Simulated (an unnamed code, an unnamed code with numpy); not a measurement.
# Band extrema and thermoelectric coefficients of Ge (3C polytype, cell built by hand), part 2 of 2

Wanted: the gap, valleys, effective masses and constant-relaxation-time transport of Ge (3C polytype, cell built by hand).

unnamed code; DFT r2SCAN, scalar-relativistic, plane waves, PAW; PAW set soft_1.

So far, gap on the ground-state mesh (eV): step 2 (a first look on a coarse mesh) 0.449; step 3 (relaxing cell and atoms, k-mesh 10×10×10, smearing width 0.02 eV) 0.365; step 8 (k-mesh 10×10×10, smearing width 0.01 eV, other band count) 0.365.

## 9. Transport from the interpolated bands

Boltzmann transport with one relaxation time: doping only moves the chemical potential, and τ drops out of the Seebeck and Hall coefficients.

This step: DFT r2SCAN, scalar-relativistic, plane waves, PAW; PAW set soft_1 (unnamed code with numpy post-processing).

Numbers from this step:

```yaml
hole_density_of_states_mass_at_300_k: 0.689 m_e, all valleys
electron_density_of_states_mass_at_300_k: 0.0968 m_e, all valleys; rough where light
gap_used: 0.3647 eV
```

Rigid bands, constant relaxation time; rows that the mesh does not resolve are left out; x, y and z agree. Transport, by row, the first 40 of 42 rows:

```
T (K)  doping (cm^-3, + holes)  mu - E_VBM (eV)  S x (uV/K)  sigma/tau x (1/(Ω m s))  kappa_e/tau x (W/(m K s))  S² sigma/tau x (W/(m K² s))  R_H, B along z (cm³/C)  Lorenz number (1e-8 V²/K²)  conductivity mass (m_e)  minority/majority carriers  mean S with tau ~ 1/DOS (uV/K)
  300                 -1.00e21           0.9082       -30.9                  1.52e20                    1.13e15                      1.45e11                -0.00554                        2.49                    0.186                    7.90e-18                             2.8
  300                 -3.00e20           0.7024         -37                  5.98e19                    4.33e14                      8.17e10                 -0.0183                        2.41                    0.141                    7.60e-14                           -14.1
  300                  1.00e17           0.1283       664.7                  1.01e16                    9.91e10                       4.47e9                    88.9                        3.26                    0.279                     8.10e-4                           515.1
  300                  1.00e18           0.0682       471.9                  1.01e17                    7.22e11                      2.25e10                       9                        2.38                    0.279                     7.90e-6                           396.1
  300                  3.00e18           0.0384       378.7                  3.06e17                    2.18e12                      4.38e10                    2.99                        2.38                    0.277                     8.30e-7                           303.1
  300                  1.00e19           0.0028       280.2                  1.04e18                    7.43e12                      8.18e10                   0.875                        2.38                    0.271                     6.30e-8                           203.4
  300                  3.00e19          -0.0368       201.1                  3.25e18                    2.26e13                      1.31e11                   0.268                        2.31                     0.26                     4.50e-9                           125.9
  300                  1.00e20          -0.0965         124                  1.18e19                    7.07e13                      1.81e11                  0.0693                           2                    0.239                    1.40e-10                            87.4
  300                  3.00e20          -0.1929        55.6                  3.61e19                    2.39e14                      1.11e11                  0.0193                        2.21                    0.234                    1.10e-12                            40.2
  300                  1.00e21           -0.412        23.5                  1.01e20                    7.36e14                      5.55e10                 0.00546                        2.43                     0.28                    6.80e-17                             8.4
  600                 -1.00e21           0.8938       -59.4                  1.50e20                    2.21e15                      5.28e11                -0.00552                        2.46                    0.188                     1.40e-9                             8.8
  600                 -3.00e20           0.6878       -81.9                  5.79e19                    8.22e14                      3.88e11                 -0.0185                        2.37                    0.146                     2.60e-7                           -27.7
  600                 -1.00e20           0.5494      -135.6                  2.16e19                    2.73e14                      3.97e11                 -0.0575                        2.11                     0.13                     1.10e-5                           -82.8
  600                 -3.00e19           0.4518      -217.8                  6.93e18                    8.36e13                      3.29e11                  -0.202                        2.01                    0.122                     2.50e-4                          -105.8
  600                 -1.00e19            0.384      -300.5                  2.40e18                    3.15e13                      2.17e11                  -0.633                        2.18                    0.118                      0.0027                          -132.1
  600                 -3.00e18           0.3191      -380.6                  7.68e17                    1.82e13                      1.11e11                   -2.05                        3.95                        -                       0.031                          -202.8
  600                 -1.00e18           0.2708      -377.3                  3.34e17                    2.47e13                      4.76e10                   -4.29                        12.3                        -                         0.2                          -263.7
  600                 -1.00e17           0.2332      -213.4                  2.07e17                    3.61e13                       9.41e9                    -4.7                        29.1                        -                        0.83                          -285.2
  600                  1.00e17           0.2238      -138.8                  1.93e17                    3.83e13                       3.72e9                   -4.05                          33                        -                        0.84                          -280.3
  600                  1.00e18           0.1863       200.6                  2.01e17                    3.69e13                       8.10e9                   0.304                        30.5                        -                         0.2                          -176.2
  600                  3.00e18           0.1386         399                  3.74e17                    2.26e13                      5.95e10                    1.72                        10.1                        -                       0.032                           126.4
  600                  1.00e19           0.0755         367                  1.14e18                    1.84e13                      1.54e11                   0.685                        2.69                    0.247                      0.0029                             273
  600                  3.00e19           0.0123       281.6                  3.44e18                    3.92e13                      2.73e11                   0.228                         1.9                    0.246                     2.80e-4                           219.9
  600                  1.00e20          -0.0708       184.5                  1.17e19                    1.27e14                      3.98e11                  0.0644                        1.82                    0.241                     1.70e-5                           142.2
  600                  3.00e20          -0.1825       102.6                  3.48e19                    4.16e14                      3.66e11                  0.0196                        1.99                    0.243                     6.60e-7                            73.4
  600                  1.00e21           -0.405        49.6                  1.00e20                    1.41e15                      2.46e11                 0.00534                        2.35                    0.282                     2.70e-9                            21.3
  900                 -1.00e21           0.8709         -88                  1.45e20                    3.19e15                      1.12e12                -0.00556                        2.45                    0.195                     1.20e-6                             1.2
  900                 -3.00e20             0.66      -125.1                  5.47e19                    1.17e15                      8.55e11                 -0.0188                        2.37                    0.155                     6.20e-5                           -48.5
  900                 -1.00e20           0.5142      -187.3                  2.03e19                    4.07e14                      7.11e11                 -0.0578                        2.23                    0.139                      0.0012                          -114.4
  900                 -3.00e19            0.396      -266.9                  6.56e18                    1.73e14                      4.67e11                  -0.191                        2.93                    0.131                       0.018                          -174.3
  900                 -1.00e19           0.3133      -291.1                  2.70e18                    1.83e14                      2.29e11                  -0.438                        7.53                        -                        0.14                          -211.4
  900                 -3.00e18           0.2616      -212.6                  1.69e18                    2.48e14                      7.66e10                  -0.534                        16.3                        -                        0.51                          -210.1
  900                 -1.00e18            0.244      -154.6                  1.52e18                    2.71e14                      3.63e10                  -0.484                        19.8                        -                         0.8                          -195.5
  900                 -1.00e17           0.2359      -122.5                  1.46e18                    2.79e14                      2.20e10                  -0.441                        21.2                        -                        0.98                          -185.2
  900                  1.00e17           0.2341        -115                  1.46e18                    2.81e14                      1.92e10                   -0.43                        21.4                        -                        0.98                          -182.6
  900                  1.00e18           0.2261       -79.7                  1.42e18                    2.87e14                       9.00e9                  -0.372                        22.5                        -                         0.8                            -170
  900                  3.00e18           0.2086         2.3                  1.39e18                    2.92e14                      7070000                  -0.218                        23.4                        -                        0.51                          -136.4
  900                  1.00e19           0.1577       209.1                  1.68e18                    2.47e14                      7.36e10                   0.168                        16.3                        -                        0.14                             8.9
  900                  3.00e19            0.078         292                  3.61e18                    1.55e14                      3.08e11                    0.18                        4.76                    0.239                       0.019                           189.4
  900                  1.00e20          -0.0308       223.8                  1.14e19                    2.08e14                      5.73e11                  0.0608                        2.02                    0.247                      0.0015                           173.1
```

Mean of the diagonal. Table of Seebeck coefficient by p-type doping:

```
p-type doping (cm^-3)  300 K (μV/K)  600 K (μV/K)  900 K (μV/K)
               1.0e17           665          -139          -115
               1.0e18           472           201         -79.7
               3.0e18           379           399           2.3
               1.0e19           280           367           209
               3.0e19           201           282           292
               1.0e20           124           184           224
               3.0e20          55.6           103           141
               1.0e21          23.5          49.6          74.1
```

Table of density of states by energy, zero at the valence-band maximum; read off at these points:

```
energy (eV)  density of states (states/eV/cell)
      -1.50                                 1.1
      -1.40                               0.782
      -1.30                               0.655
      -1.20                               0.572
      -1.10                                0.54
      -1.00                               0.471
      -0.90                               0.402
      -0.80                               0.317
      -0.70                               0.283
      -0.60                               0.268
      -0.50                               0.219
      -0.40                               0.207
      -0.30                               0.111
      -0.20                               0.116
      -0.10                               0.102
       0.00                               0.008
       0.10                                   0
       0.20                                   0
       0.30                                   0
       0.40                               0.001
       0.50                               0.039
       0.60                              0.0860
       0.70                              0.0960
       0.80                               0.116
       0.90                               0.274
       1.00                               0.344
       1.10                               0.482
       1.20                               0.592
       1.30                               0.795
       1.40                               0.792
       1.50                                1.01
       1.56                                1.10
       1.60                                1.08
       1.70                                1.19
       1.80                                1.27
```

The hot, lightly doped rows show conduction by both carriers. Its onset is set by the gap, which a semilocal level does not get right.

Settings: bands on 18×18×18 points, 1247 star functions (5 a point), sums on 108×108×108; no shift of the gap.

The thermal density-of-states mass of electrons, 0.097 mₑ, differs from 0.017 mₑ from the curvature and the valley count: further valleys within a few kT add their states.

## 10. What came out

```
gap                                                      : 0.365 eV, direct
valence-band maximum                                     : Γ
conduction-band minimum                                  : Γ
electron masses (mₑ)                                     : 0.0174, 0.0174, 0.0174
hole masses along [100], from the top branch down (mₑ)   : 0.212, 0.212, 0.0172
hole masses along [111], from the top branch down (mₑ)   : 0.498, 0.498, 0.0158
Seebeck coefficient at 300 K, p-type 1e19 cm⁻³ (x, y, z) : 280, 280, 280 µV/K
```

What this shows: Ge (3C polytype, cell built by hand) has a direct gap of 0.36 eV at this level, from Γ to Γ, with conductivity masses of 0.017 mₑ (from the curvature) for electrons and 0.28 mₑ (thermal average) for holes. The conduction valley is nearly isotropic. It turns non-parabolic quickly (2.7 per eV), so the mass rises with filling. A second conduction valley lies only 0.074 eV higher and fills at high doping or temperature. The valence top is 3-fold degenerate, so holes have several branches whose masses depend on direction. Spin–orbit coupling, left out here, would split a branch off, which lowers the hole density of states and the p-type Seebeck coefficient. At low doping and high temperature, carriers excited across this gap cut the Seebeck coefficient and raise the Lorenz number. In a two-band k·p picture mₑ/m* = 1 + E_P/E_g, which gives a Kane energy of 21 eV: the mass scales with the gap, so a level that opens the gap makes the electrons heavier. Between 1e17 and 1e18 cm⁻³ the Seebeck coefficient of holes falls by 193 µV/K, the (k/e) ln 10 = 198 µV/K a decade of a non-degenerate gas. At 300 K and 1e18 cm⁻³ the holes give a Lorenz number of 2.38e-8 V²/K², against 1.86e-8 for one parabolic band: non-parabolic or further bands raise it, and so does an edge that the interpolation resolves poorly, so the value is rough. Semilocal functionals usually give gaps that are too small, and light masses that are too light along with them. Spin–orbit coupling is left out, which can shift and split bands of the heavier elements. The PAW files were made for PBE, whichever functional acts on the valence electrons. The cell was built by hand with ideal stacking and relaxed free-standing, without a substrate.

Comparison with the measured values:

| quantity | measured | r2SCAN |
| --- | --- | --- |
| lattice constant a (Å) | 5.657 | 5.673 (+0.3 %) |
| band gap (direct gap) (eV) | 0.807 | 0.36 (-0.44 eV) |

Measured values from pmc:5171917 (2016) and arxiv:2109.02782 (2021).

**Verdict.** The lattice constant a is off by +0.3 %: good agreement. The band gap is off by -0.44 eV: a clear miss. Local and semilocal functionals usually give gaps below the measured ones. An optical gap can lie under the band gap by the exciton's binding. Zero-point and thermal motion shift the measured gap. The grades are ours: good and fair within 0.7 and 1.5 % for the lattice constant a. Zero-point motion and thermal expansion are not in the computed lattice constants.

Wall times in the study that this comes from, which may hold more runs than are used here (unnamed code, r2SCAN, Ge, 2 atoms, cutoff 500 eV), all on 4 threads of Intel Xeon at 2.50GHz (Skylake/Cascade Lake), shared host:

| run | k-mesh | dense mesh | runs | wall time |
| --- | --- | --- | --- | --- |
| SCF | 6×6×6 | – | 1 | 1.7 s |
| cell relaxation | 10×10×10 | – | 2 | 6.1 to 10 s each |
| SCF, dense-mesh levels and bands, from a saved state | 10×10×10 | 18×18×18 | 1 | 7.7 s |
| SCF and states at listed k-points, from a saved state | 10×10×10 | – | 3 | 3.2 to 7.6 s each |

Each time is that of one step. Some steps read the files of earlier runs, which need not all be listed here.

[Launcher and loader lines and one remark on files are left out of these logs.]

[Logs are printed without paths, hosts, clocks, repeated set-up lines and the standing remarks that a program may print on its own settings, such as how far it seeks lower states.]

[Hosts, paths, dates, database ids (printed as entryN), source tags and the programs' standing remarks are cut or masked in the printed files.]
